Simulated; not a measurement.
## Al_Si (+1) in a 54-atom cell of SiC (F-43m)

How does the lattice of SiC (F-43m) respond to Al_Si at charge +1, and which states lie at the filling edge? The model is a cell of 54 host atoms with 1 Si taken out and 1 Al put in.

Program: an electronic-structure code. Level of theory: plane-wave PAW DFT, r2SCAN; relaxation and single points of a defect supercell at fixed charge in a uniform background. Results are calculated unless marked as measured.

### Step 1. The starting structure

The cell holds 54 atoms: 26 Si, 27 C and 1 Al. Cell: a = 9.242 Å, b = 9.242 Å, c = 9.242 Å, α = 60.0°, β = 60.0°, γ = 60.0°. It derives from SiC (space group F-43m). Nearest the centre at fractional (0.333, 0.667, 0.667): Al35 at 0.00 Å, C30 at 1.89 Å, C34 at 1.89 Å, C36 at 1.89 Å, C18 at 1.89 Å, Si25 at 3.08 Å, Si23 at 3.08 Å, Si13 at 3.08 Å. The cell carries charge +1.

Screening for the image-charge correction: ε∞ = 7.06, ε0 = 10.43, computed on the host (DFPT, PBEsol, on the r2SCAN cell), and a cell off the functional's own equilibrium shifts the ionic part.

The cell's shortest repeat is 9.2 Å.

Spin is on, and the cell's moment is fixed at 2 μB.

### Step 2. Relaxation, r2SCAN

Random displacements of about 0.05 Å break the site symmetry at the start, so that the relaxation can reach a distorted minimum if there is one. Forces are taken on a 2×2×2 shifted mesh. The cell holds 1 electron fewer than the neutral one, with a uniform background that keeps it neutral on the whole. The moment is locked at 2 μB to get this spin state; other moments, where tried, are runs of their own.

qp1_M2.relax/input.yaml reads:

```yaml
crystal:
  lattice:
    - [0.0, 6.53488873, 6.53488873]
    - [6.53488873, 0.0, 6.53488873]
    - [6.53488873, 6.53488873, 0.0]
  atoms:
    - { symbol: Si, position: [0.0, 0.0, 0.0] }
    - { symbol: C, position: [0.08333333, 0.08333333, 0.08333333] }
    - { symbol: Si, position: [0.0, 0.0, 0.33333333] }
    - { symbol: C, position: [0.08333333, 0.08333333, 0.41666667] }
    - { symbol: Si, position: [0.0, 0.0, 0.66666667] }
    - { symbol: C, position: [0.08333333, 0.08333333, 0.75] }
    - { symbol: Si, position: [0.0, 0.33333333, 0.0] }
    - { symbol: C, position: [0.08333333, 0.41666667, 0.08333333] }
    - { symbol: Si, position: [0.0, 0.33333333, 0.33333333] }
    - { symbol: C, position: [0.08333333, 0.41666667, 0.41666667] }
    - { symbol: Si, position: [0.0, 0.33333333, 0.66666667] }
    - { symbol: C, position: [0.08333333, 0.41666667, 0.75] }
    - { symbol: Si, position: [0.0, 0.66666667, 0.0] }
    - { symbol: C, position: [0.08333333, 0.75, 0.08333333] }
    - { symbol: Si, position: [0.0, 0.66666667, 0.33333333] }
    - { symbol: C, position: [0.08333333, 0.75, 0.41666667] }
    - { symbol: Si, position: [0.0, 0.66666667, 0.66666667] }
    - { symbol: C, position: [0.08333333, 0.75, 0.75] }
    - { symbol: Si, position: [0.33333333, 0.0, 0.0] }
    - { symbol: C, position: [0.41666667, 0.08333333, 0.08333333] }
    - { symbol: Si, position: [0.33333333, 0.0, 0.33333333] }
    - { symbol: C, position: [0.41666667, 0.08333333, 0.41666667] }
    - { symbol: Si, position: [0.33333333, 0.0, 0.66666667] }
    - { symbol: C, position: [0.41666667, 0.08333333, 0.75] }
    - { symbol: Si, position: [0.33333333, 0.33333333, 0.0] }
    - { symbol: C, position: [0.41666667, 0.41666667, 0.08333333] }
    - { symbol: Si, position: [0.33333333, 0.33333333, 0.33333333] }
    - { symbol: C, position: [0.41666667, 0.41666667, 0.41666667] }
    - { symbol: Si, position: [0.33333333, 0.33333333, 0.66666667] }
    - { symbol: C, position: [0.41666667, 0.41666667, 0.75] }
    - { symbol: Si, position: [0.33333333, 0.66666667, 0.0] }
    - { symbol: C, position: [0.41666667, 0.75, 0.08333333] }
    - { symbol: Si, position: [0.33333333, 0.66666667, 0.33333333] }
    - { symbol: C, position: [0.41666667, 0.75, 0.41666667] }
    - { symbol: Al, position: [0.33333333, 0.66666667, 0.66666667] }
    - { symbol: C, position: [0.41666667, 0.75, 0.75] }
    - { symbol: Si, position: [0.66666667, 0.0, 0.0] }
    - { symbol: C, position: [0.75, 0.08333333, 0.08333333] }
    - { symbol: Si, position: [0.66666667, 0.0, 0.33333333] }
    - { symbol: C, position: [0.75, 0.08333333, 0.41666667] }
    - { symbol: Si, position: [0.66666667, 0.0, 0.66666667] }
    - { symbol: C, position: [0.75, 0.08333333, 0.75] }
    - { symbol: Si, position: [0.66666667, 0.33333333, 0.0] }
    - { symbol: C, position: [0.75, 0.41666667, 0.08333333] }
    - { symbol: Si, position: [0.66666667, 0.33333333, 0.33333333] }
    - { symbol: C, position: [0.75, 0.41666667, 0.41666667] }
    - { symbol: Si, position: [0.66666667, 0.33333333, 0.66666667] }
    - { symbol: C, position: [0.75, 0.41666667, 0.75] }
    - { symbol: Si, position: [0.66666667, 0.66666667, 0.0] }
    - { symbol: C, position: [0.75, 0.75, 0.08333333] }
    - { symbol: Si, position: [0.66666667, 0.66666667, 0.33333333] }
    - { symbol: C, position: [0.75, 0.75, 0.41666667] }
    - { symbol: Si, position: [0.66666667, 0.66666667, 0.66666667] }
    - { symbol: C, position: [0.75, 0.75, 0.75] }
  host:
    repeats: [3, 3, 3]
    atoms:
      - { symbol: Si, position: [0.0, 0.0, 0.0] }
      - { symbol: C, position: [0.25, 0.25, 0.25] }
total_charge: 1
basis:
  ecutwfc: 500
  xc_grid: 2
hamiltonian:
  xc: r2scan
  pseudopotentials: { kind: paw, paw: { folder: soft_1 } }
kpoints:
  mp_grid: { grid: [2, 2, 2], shift: [0.5, 0.5, 0.5] }
magnetization:
  spin_polarized: true
  initial_magnetization: 2
  spin_locking: { lock_magnetization: hard }
scf:
  occupations: { method: fixed }
  max_iter: 100
output:
  forces: true
  charged_corrections:
    epsilon: 7.06
    static_epsilon: 10.43
    defect_position: [0.333333, 0.666667, 0.666667]
relax:
  f_tol: 0.02
  max_steps: 80
  random_displacement: { amplitude: 0.05, seed: 8510 }
checkpoint:
  write: "../qp1_M2.relax.run"
  compress: false
  write_wavefunctions: true
  write_every: 100000
```

Command:

```bash
dft run input.yaml --threads 4 --pin off --max-ram 7536MiB --backend cpu --events-out ev --progress --plain --runs-dir out
```

Numbers of over 12 decimals in the logs are rounded to 6 here.

Output:

```text
[... repeated set-up lines and file paths are left out, and long positions are rounded to six places ...]
Warning: This run holds its total moment fixed (magnetization.spin_locking.lock_magnetization: hard) and mixes its density by anderson or broyden (scf.mixing.algorithm, typed or taken by auto). [...]
Engine: dft, x86_64-unknown-linux-gnu
Pseudopotentials: kind: paw
Pseudopotential: Si, paw, valence charge 4, recommended cutoff 500 eV (meta_gga), soft_1/Si.paw
Pseudopotential: C, paw, valence charge 4, recommended cutoff 500 eV (meta_gga), soft_1/C.paw
Pseudopotential: Al, paw, valence charge 3, recommended cutoff 500 eV (meta_gga), soft_1/Al.paw
Functional definition: r2SCAN
  parameter k0 = 0.174
  parameter k1 = 0.065
  parameter a1 = 4.9479
  exchange = r2scan_x(k0 = k0, k1 = k1, a1 = a1)
  correlation = r2scan_c
Crystal: 54 atoms, lattice volume = 558.142 Å³
Basis set: ecut = 500 eV, 14163 PW (Γ), exchange–correlation on 144×144×144 points (8 copies of the dense FFT grid, shifted against one another)
Bands: 162, of which v1, the nominal top of the filled ones, is band 107 counted from 1 (106 counted from 0)
Symmetry: 1 space group operations
k-points: 4 of 8 (time reversal used)
Non-local potential: Si, projectors of the file, l = 0: 2, l = 1: 2, l = 2: 1
Non-local potential: C, projectors of the file, l = 0: 2, l = 1: 2, l = 2: 1
Non-local potential: Al, projectors of the file, l = 0: 2, l = 1: 2, l = 2: 1
PAW form: soft (Blöchl's): semilocal exchange-correlation on the pseudo side does not see the compensation charge
PAW frozen core: Si, regenerated for the run's functional (the file was generated under x = pbe(κ = 0.804, μ = 0.219515), c = pbe(β = 0.066725))
PAW frozen core: C, regenerated for the run's functional (the file was generated under x = pbe(κ = 0.804, μ = 0.219515), c = pbe(β = 0.066725))
PAW frozen core: Al, regenerated for the run's functional (the file was generated under x = pbe(κ = 0.804, μ = 0.219515), c = pbe(β = 0.066725))
PAW one-centre angular grid: Si, 302 points (default); XC on 160 Gauss nodes
PAW one-centre angular grid: C, 302 points (default); XC on 219 of its mesh's 2255 points in the sphere
PAW one-centre angular grid: Al, 302 points (default); XC on 160 Gauss nodes
Initial density: superposition of atomic densities (chi_scale 0.1, normalization cell, long waves kept (reshape's long-wave potential 0.09 eV rms))
Starting moments: Σ|m| = 2 μB on 54 of 54 sites
Initial wavefunctions: pseudopotential atomic-orbital guess
Functional: x = r2scan, c = r2scan; τ floored in thin density (d = 2e-4 eV/Å³)
SCF iter   1: F=—  HF=-24010.515160 eV  |F-HF|=—  |Δ(HF+E_count)|=         —  Δρ=7.41e-2 (↑7.41e-2 ↓7.10e-2)  dr2=1.50e2  dr2_τ=3.74e0  dr2_m=2.99e-2  M=2.000 μB ∫|m|=2.000 μB  β_m=1.20  ethr=3.10e-3  ⟨swp⟩=5.0  Hψ=4533  notcnv=0  defer=408
preconditioner: auto → Resta (q_TF=auto, 2.325 Å⁻¹)  ε∞=3.9  [insulator: Δε(μ)=0.068 eV  Ē_g=13.545 eV  n_scr=112 (ndim 8)  ℏωp=23.0 eV  f_vac=0.000  ε∞_Penn≈3.9]
spin=Collinear: Resta preconditioning applied to the charge; magnetization (m = ρ↑ − ρ↓) channel mixes plain (no charge-response kernel on spin).
SCF iter   2: F=—  HF=-23980.961728 eV  |F-HF|=—  |Δ(HF+E_count)|=    2.96e1  Δρ=4.26e-2 (↑4.26e-2 ↓4.18e-2)  dr2=4.88e1  dr2_τ=2.01e-1  dr2_m=7.57e-3  M=2.000 μB ∫|m|=2.217 μB  β_m=1.20  ethr=3.10e-3  ⟨swp⟩=3.0  Hψ=2259  notcnv=0  defer=420  κ⁻¹=1.0e0(r=1)
SCF iter   3: F=—  HF=-23971.726364 eV  |F-HF|=—  |Δ(HF+E_count)|=    9.24e0  Δρ=1.63e-2 (↑1.58e-2 ↓1.63e-2)  dr2=4.21e0  dr2_τ=1.95e-2  dr2_m=1.08e-2  M=2.000 μB ∫|m|=2.382 μB  β_m=1.20  ethr=3.10e-3  ⟨swp⟩=3.0  Hψ=1817  notcnv=0  defer=420  κ⁻¹=6.0e-2(r=2)
SCF iter   4: F=—  HF=-23972.045490 eV  |F-HF|=—  |Δ(HF+E_count)|=   3.19e-1  Δρ=1.08e-2 (↑1.08e-2 ↓1.06e-2)  dr2=1.54e0  dr2_τ=8.62e-3  dr2_m=1.46e-3  M=2.000 μB ∫|m|=2.273 μB  β_m=1.20  ethr=1.97e-3  ⟨swp⟩=2.1  Hψ=1691  notcnv=0  defer=417  κ⁻¹=6.6e-3(r=3)
SCF iter   5: F=—  HF=-23972.313357 eV  |F-HF|=—  |Δ(HF+E_count)|=   2.68e-1  Δρ=4.14e-3 (↑3.37e-3 ↓4.14e-3)  dr2=3.11e-1  dr2_τ=1.58e-3  dr2_m=3.39e-3  M=2.000 μB ∫|m|=2.205 μB  β_m=1.20  ethr=7.21e-4  ⟨swp⟩=3.0  Hψ=1475  notcnv=0  defer=420  κ⁻¹=4.5e-4(r=4)
SCF iter   6: F=—  HF=-23972.312650 eV  |F-HF|=—  |Δ(HF+E_count)|=   7.08e-4  Δρ=2.23e-3 (↑2.23e-3 ↓2.22e-3)  dr2=6.77e-2  dr2_τ=1.08e-3  dr2_m=1.82e-3  M=2.000 μB ∫|m|=2.237 μB  β_m=1.20  ethr=1.45e-4  ⟨swp⟩=2.9  Hψ=1619  notcnv=0  defer=424  κ⁻¹=3.4e-4(r=5)
SCF iter   7: F=—  HF=-23972.328652 eV  |F-HF|=—  |Δ(HF+E_count)|=   1.60e-2  Δρ=6.04e-4 (↑5.80e-4 ↓6.04e-4)  dr2=3.97e-3  dr2_τ=6.18e-5  dr2_m=1.19e-4  M=2.000 μB ∫|m|=2.224 μB  β_m=1.20  ethr=3.16e-5  ⟨swp⟩=3.0  Hψ=1896  notcnv=0  defer=424  κ⁻¹=3.9e-5(r=6)
SCF iter   8: F=—  HF=-23972.329351 eV  |F-HF|=—  |Δ(HF+E_count)|=   6.99e-4  Δρ=3.60e-4 (↑3.55e-4 ↓3.60e-4)  dr2=1.56e-3  dr2_τ=1.04e-5  dr2_m=6.69e-6  M=2.000 μB ∫|m|=2.225 μB  β_m=1.20  ethr=1.85e-6  ⟨swp⟩=2.4  Hψ=1912  notcnv=0  defer=424  κ⁻¹=8.0e-6(r=7)
SCF iter   9: F=—  HF=-23972.329959 eV  |F-HF|=—  |Δ(HF+E_count)|=   6.08e-4  Δρ=1.04e-4 (↑1.00e-4 ↓1.04e-4)  dr2=1.41e-4  dr2_τ=2.21e-6  dr2_m=1.26e-5  M=2.000 μB ∫|m|=2.227 μB  β_m=1.20  ethr=7.31e-7  ⟨swp⟩=2.0  Hψ=1757  notcnv=0  defer=424  κ⁻¹=8.5e-7(r=8)
SCF iter  10: F=—  HF=-23972.330041 eV  |F-HF|=—  |Δ(HF+E_count)|=   8.15e-5  Δρ=3.57e-5 (↑3.53e-5 ↓3.57e-5)  dr2=2.64e-5  dr2_τ=1.95e-7  dr2_m=4.65e-7  M=2.000 μB ∫|m|=2.225 μB  β_m=1.20  ethr=6.58e-8  ⟨swp⟩=2.0  Hψ=1740  notcnv=0  defer=424  κ⁻¹=7.8e-7(r=8)
SCF iter  11: F=—  HF=-23972.330044 eV  |F-HF|=—  |Δ(HF+E_count)|=   3.18e-6  Δρ=1.63e-5 (↑1.49e-5 ↓1.63e-5)  dr2=3.53e-6  dr2_τ=3.89e-8  dr2_m=1.17e-7  M=2.000 μB ∫|m|=2.225 μB  β_m=1.20  ethr=4.67e-9  ⟨swp⟩=4.0  Hψ=3618  notcnv=0  κ⁻¹=1.4e-6(r=8)
SCF iter  12: F=-23972.330041 eV  HF=-23972.330042 eV  |F-HF|=7.86e-7  |Δ(HF+E_count)|=   1.62e-6  Δρ=1.01e-5 (↑1.01e-5 ↓9.75e-6)  dr2=1.41e-6  dr2_τ=9.55e-9  dr2_m=5.19e-9  M=2.000 μB ∫|m|=2.225 μB  ethr=1.65e-9  ⟨swp⟩=3.0  Hψ=2889  notcnv=0
SCF 1 converged in 12 iterations: F = -23972.330041 eV  dr2 = 1.41e-6
  greatest PAW one-centre occupation: 0.675 electrons in one spin orbital (limit 2), on the C atom at site 29 (counted from 0), in its partial waves of l = 0
relax step   1: F+E_penalty+E_count = -23972.33004148 eV  Δ(F+E_penalty+E_count) = +0.000e0 eV  max|allowed force component| = 2.771e0 eV/Å  Δτ_max = 0.0000 Å  (12 SCF iters, dr2 threshold 1.00e-5 eV, accepted)
[... the SCF cycles and remarks between the steps are left out from here to the last step ...]
relax step   2: F+E_penalty+E_count = -23974.04468621 eV  Δ(F+E_penalty+E_count) = -1.715e0 eV  max|allowed force component| = 1.438e0 eV/Å  Δτ_max = 0.0765 Å  (8 SCF iters, dr2 threshold 1.00e-4 eV, accepted)
relax step   3: F+E_penalty+E_count = -23974.59436136 eV  Δ(F+E_penalty+E_count) = -5.497e-1 eV  max|allowed force component| = 8.233e-2 eV/Å  Δτ_max = 0.0698 Å  (8 SCF iters, dr2 threshold 1.00e-4 eV, accepted)
relax step   4: F+E_penalty+E_count = -23974.59582754 eV  Δ(F+E_penalty+E_count) = -1.466e-3 eV  max|allowed force component| = 1.821e-2 eV/Å  Δτ_max = 0.0032 Å  (8 SCF iters, dr2 threshold 4.24e-7 eV, accepted)
iter 1 solved again at ethr=2.51e-11 eV; its pass at ethr=3.10e-3 eV (dr2=5.38e-8 eV) is discarded
SCF iter   1: F=—  HF=-23974.595828 eV  |F-HF|=—  |Δ(HF+E_count)|=         —  Δρ=1.75e-6 (↑1.66e-6 ↓1.75e-6)  dr2=5.40e-8  dr2_τ=3.07e-10  dr2_m=7.69e-10  M=2.000 μB ∫|m|=2.215 μB  β_m=1.20  ethr=2.51e-11  ⟨swp⟩=1.0  Hψ=3056  notcnv=0  defer=384
SCF iter   2: F=-23974.595828 eV  HF=-23974.595828 eV  |F-HF|=7.79e-9  |Δ(HF+E_count)|=   6.11e-9  Δρ=1.21e-6 (↑1.20e-6 ↓1.21e-6)  dr2=2.58e-8  dr2_τ=1.34e-10  dr2_m=5.11e-11  M=2.000 μB ∫|m|=2.215 μB  ethr=2.51e-11  ⟨swp⟩=2.0  Hψ=3007  notcnv=0
SCF 5 converged in 2 iterations: F = -23974.595828 eV  dr2 = 2.58e-8
relax step   5: F+E_penalty+E_count = -23974.59582755 eV  Δ(F+E_penalty+E_count) = -1.013e-8 eV  max|allowed force component| = 1.820e-2 eV/Å  Δτ_max = 0.0000 Å  (2 SCF iters, accepted)
NSCF: frozen V_eff on 4 k-points
the band table was solved once a step of the walk had ended and its energy, with any forces and stress, was formed, with the checks that follow a solve (7601 applications of the Hamiltonian). They found nothing against the state; [...]
iter 1 solved again at ethr=1.20e-11 eV; its pass at ethr=3.10e-3 eV (dr2=2.57e-8 eV) is discarded
SCF iter   1: F=—  HF=-23974.595828 eV  |F-HF|=—  |Δ(HF+E_count)|=         —  Δρ=1.21e-6 (↑1.20e-6 ↓1.21e-6)  dr2=2.58e-8  dr2_τ=1.34e-10  dr2_m=5.06e-11  M=2.000 μB ∫|m|=2.215 μB  β_m=1.20  ethr=1.20e-11  ⟨swp⟩=1.0  Hψ=3624  notcnv=0
SCF iter   2: F=-23974.595828 eV  HF=-23974.595828 eV  |F-HF|=6.50e-9  |Δ(HF+E_count)|=   4.55e-9  Δρ=8.95e-7 (↑8.94e-7 ↓8.95e-7)  dr2=1.37e-8  dr2_τ=6.78e-11  dr2_m=7.43e-12  M=2.000 μB ∫|m|=2.215 μB  ethr=1.20e-11  ⟨swp⟩=2.5  Hψ=2211  notcnv=0
SCF 6 converged in 2 iterations: F = -23974.595828 eV  dr2 = 1.37e-8
NSCF: frozen V_eff on 4 k-points
the band table was solved once a step of the walk had ended and its energy, with any forces and stress, was formed, with the checks that follow a solve (4867 applications of the Hamiltonian). They found nothing against the state; [...]
SCF converged after 2 iterations
Stability not checked: this state was not tested for a lower state beside it, because the mixer in use, unlike msr1, does not test its closes by its own steps (another_mixer; see scf.mixing.algorithm and scf.lower_state_search)
Magnetization: 2.0000 μB (108.0000 up, 106.0000 down)
Absolute magnetization: 2.2212 μB (∫|ρ↑−ρ↓|, with the PAW one-centre terms)
Spin contamination: 0.0051 ħ² per cell (⟨S²⟩ above its minimum at these occupations)
Per-site moments (μB) at R_I (Å): [(0.000128982, 0.777588), (0.021159, 0.777233), (0.000189471, 0.777099), [... 51 left out ...]
Free energy (F): -23974.595828 eV
Harris-Foulkes:  -23974.595828 eV  (|F-HF|=6.50e-9)
Internal energy: -23974.595828 eV  (E = F + TS)
E sigma→0 (E₀):  -23974.595828 eV
Fermi energy:    9.164350 (↑ 9.193730, ↓ 8.917541) eV
--- Per-component energies (eV) ---
  E_band       = 669.577961
  E_kinetic    = 3573.841923
  E_local      = -2579.270037  (includes V_loc(G=0)·N_el)
  E_nonlocal   = 1176.395187
  E_hartree    = 875.517812
  E_xc         = -2709.461971
  E_vxc        = -3144.550837  (∫ρ·V_xc dr)
  E_paw        = -16693.912425  (= ΣΔE_a)
  E_vpaw       = -254.248365  (= ΣTr[D̂ρ^β])
  E_aug_tail   = 0.000380  (compensation charges beyond the density's cutoff)
  E_vtau       = 146.374064  (kinetic-family band-sum trace: ∫τ·v_τ [+ j·A + Jᵃ·Aᵃ] dr)
  E_ewald      = -7614.990433
  E_core_change = -2.716264  (= ΣΔE_core)
  E_smearing   = -0.000000  (= −TS)
  E_closure    = 0.000000  (closes the sum)
  E_deformation_potential = 18.074162  (in the stress; not in F)
  Σ components = -23974.595828   (vs F -23974.595828, Δ=0.00e0)
--- Forces (eV/Å), atoms counted from 1 ---
  atom   1  Si     0.00156170    -0.00532148    -0.00025318
  atom   2  C     -0.00475292     0.00387139     0.00246968
  [... 2 atoms left out ...]
  atom   5  Si     0.00529686     0.00493986     0.00272969
  [... 7 atoms left out ...]
  atom  13  Si     0.00191574     0.00865065     0.00411690
  [... 4 atoms left out ...]
  atom  18  C      0.00826841    -0.00554518     0.00180573
  [... 4 atoms left out ...]
  atom  23  Si     0.00465213     0.00248728     0.00005571
  [... 6 atoms left out ...]
  atom  30  C      0.00270788    -0.01218233     0.00430317
  atom  31  Si    -0.00515484    -0.00206855    -0.00349571
  [... 2 atoms left out ...]
  atom  34  C     -0.00206211    -0.00675219     0.00771004
  atom  35  Al    -0.00621776     0.01449366    -0.00770525
  atom  36  C      0.00699940    -0.00041149     0.00267377
  [... 16 atoms left out ...]
  atom  53  Si    -0.01830745    -0.00375029    -0.00525423
  [... 1 atom left out ...]
  max |Σ_I F_I| component: 6.04e-3 eV/Å
--- Charged-cell corrections in eV (Makov–Payne, q = +1.000 e, ε = 10.430) ---
  F (periodic)     = -23974.595828  (uncorrected; the corrections below are reported, never added to it)
  E_corr1          = +0.242156  (monopole, q²α_M/2εL)
  F Makov-Payne    = -23974.353671  (F + E_corr1; no measured alignment; for a localised charge, not one spread in a band: unchecked)
  no potential alignment in this run, which stands beside a crystal: run the host's input off dft write-host-input, and read the two finished runs by dft place-levels (neither reads a slab, a wire or a sheet, whose cell leaves a vacuum)
--- Band table (eV; the first three rows and the last of 8) ---
  k-point 0 ↑: bands = ["-6.7269", "-5.6445", "-4.9835", "-4.9830", [... 154 left out ...] "17.9936", "17.9942", "18.3024", "18.4852"]
  k-point 1 ↑: bands = ["-6.3622", "-5.9975", "-5.6276", "-5.3153", [... 154 left out ...] "17.9353", "17.9961", "18.0780", "18.2052"]
  [... further k-points left out ...]
--- Relaxed structure (5 steps of the walk, 5 accepted, 0 SCFs on fresh bases) ---
  F+E_penalty+E_count = -23974.59582755 eV   max|allowed force component| = 1.820e-2 eV/Å
  atoms:
    - { symbol: Si, position: [-0.000578, -4.206443516261815e-5, 0.000840] }
    - { symbol: C, position: [0.082535, 0.083339, 0.084160] }
    [... 2 atoms left out ...]
    - { symbol: Si, position: [-0.000520, 0.000540, 0.667066] }
    [... 7 atoms left out ...]
    - { symbol: Si, position: [-0.000543, 0.666263, 0.001363] }
    [... 4 atoms left out ...]
    - { symbol: C, position: [0.070440, 0.754142, 0.754999] }
    [... 4 atoms left out ...]
    - { symbol: Si, position: [0.332284, 0.000838, 0.666932] }
    [... 6 atoms left out ...]
    - { symbol: C, position: [0.420402, 0.404155, 0.755046] }
    - { symbol: Si, position: [0.332275, 0.666116, 0.001719] }
    [... 2 atoms left out ...]
    - { symbol: C, position: [0.420342, 0.754180, 0.405061] }
    - { symbol: Al, position: [0.332653, 0.666620, 0.667260] }
    - { symbol: C, position: [0.420669, 0.754449, 0.755328] }
    [... 16 atoms left out ...]
    - { symbol: Si, position: [0.667020, 0.666156, 0.666995] }
    [... 1 atom left out ...]
```

The job ended after 5.6 min (4 threads of Intel Xeon Platinum 8259CL at 2.50GHz (Skylake/Cascade Lake), shared host; peak memory 3.3 GiB; 20 min of CPU time).

The steps of the relaxation:

```csv
step,energy less that of the first step (eV),largest force component (eV/Å)
1,0.0000,2.7710
2,-1.7146,1.4381
3,-2.2643,0.0823
4,-2.2658,0.0182
5,-2.2658,0.0182
```

The atoms that moved most (Å, from the sites as typed, ahead of the random displacement, the mean shift of all atoms taken out):

| atom | dx | dy | dz | length |
| --- | --- | --- | --- | --- |
| C36 | 0.059 | 0.059 | 0.059 | 0.102 |
| C30 | -0.054 | 0.056 | -0.054 | 0.094 |
| C34 | -0.054 | -0.054 | 0.055 | 0.094 |
| C18 | 0.055 | -0.053 | -0.054 | 0.093 |
| Si31 | 0.003 | 0.003 | -0.007 | 0.008 |
| Si23 | 0.002 | -0.007 | 0.002 | 0.008 |
| Si53 | -0.006 | 0.003 | 0.003 | 0.007 |

The largest force component ends at 0.0182 eV/Å, within the tolerance of 0.02 eV/Å. The energy fell by 2.27 eV, counted from the randomly displaced start.

Neighbours of Al35 at the end:

```
atom  distance (Å)
 C34         1.979
 C18         1.979
 C30         1.981
 C36         1.991
Si33         3.079
Si17         3.079
Si29         3.080
 Si5         3.083
Si21         3.083
Si51         3.083
Si13         3.084
Si25         3.084
Si47         3.084
Si23         3.086
Si53         3.087
Si31         3.087
```

(Part 1 of 2 ends here.)

[Logs are printed without paths, hosts, clocks, repeated set-up lines and the standing remarks that a program may print on its own settings, such as how far it seeks lower states.]

[Hosts, paths, dates, database ids (printed as entryN), source tags and the programs' standing remarks are cut or masked in the printed files.]

[A defect's name tells the site on which it was built; relaxed atoms can leave that site.]

[For some hosts the program warned that the k-mesh of the response run may be too coarse for force constants and the static dielectric constant; such warnings are not shown here.]
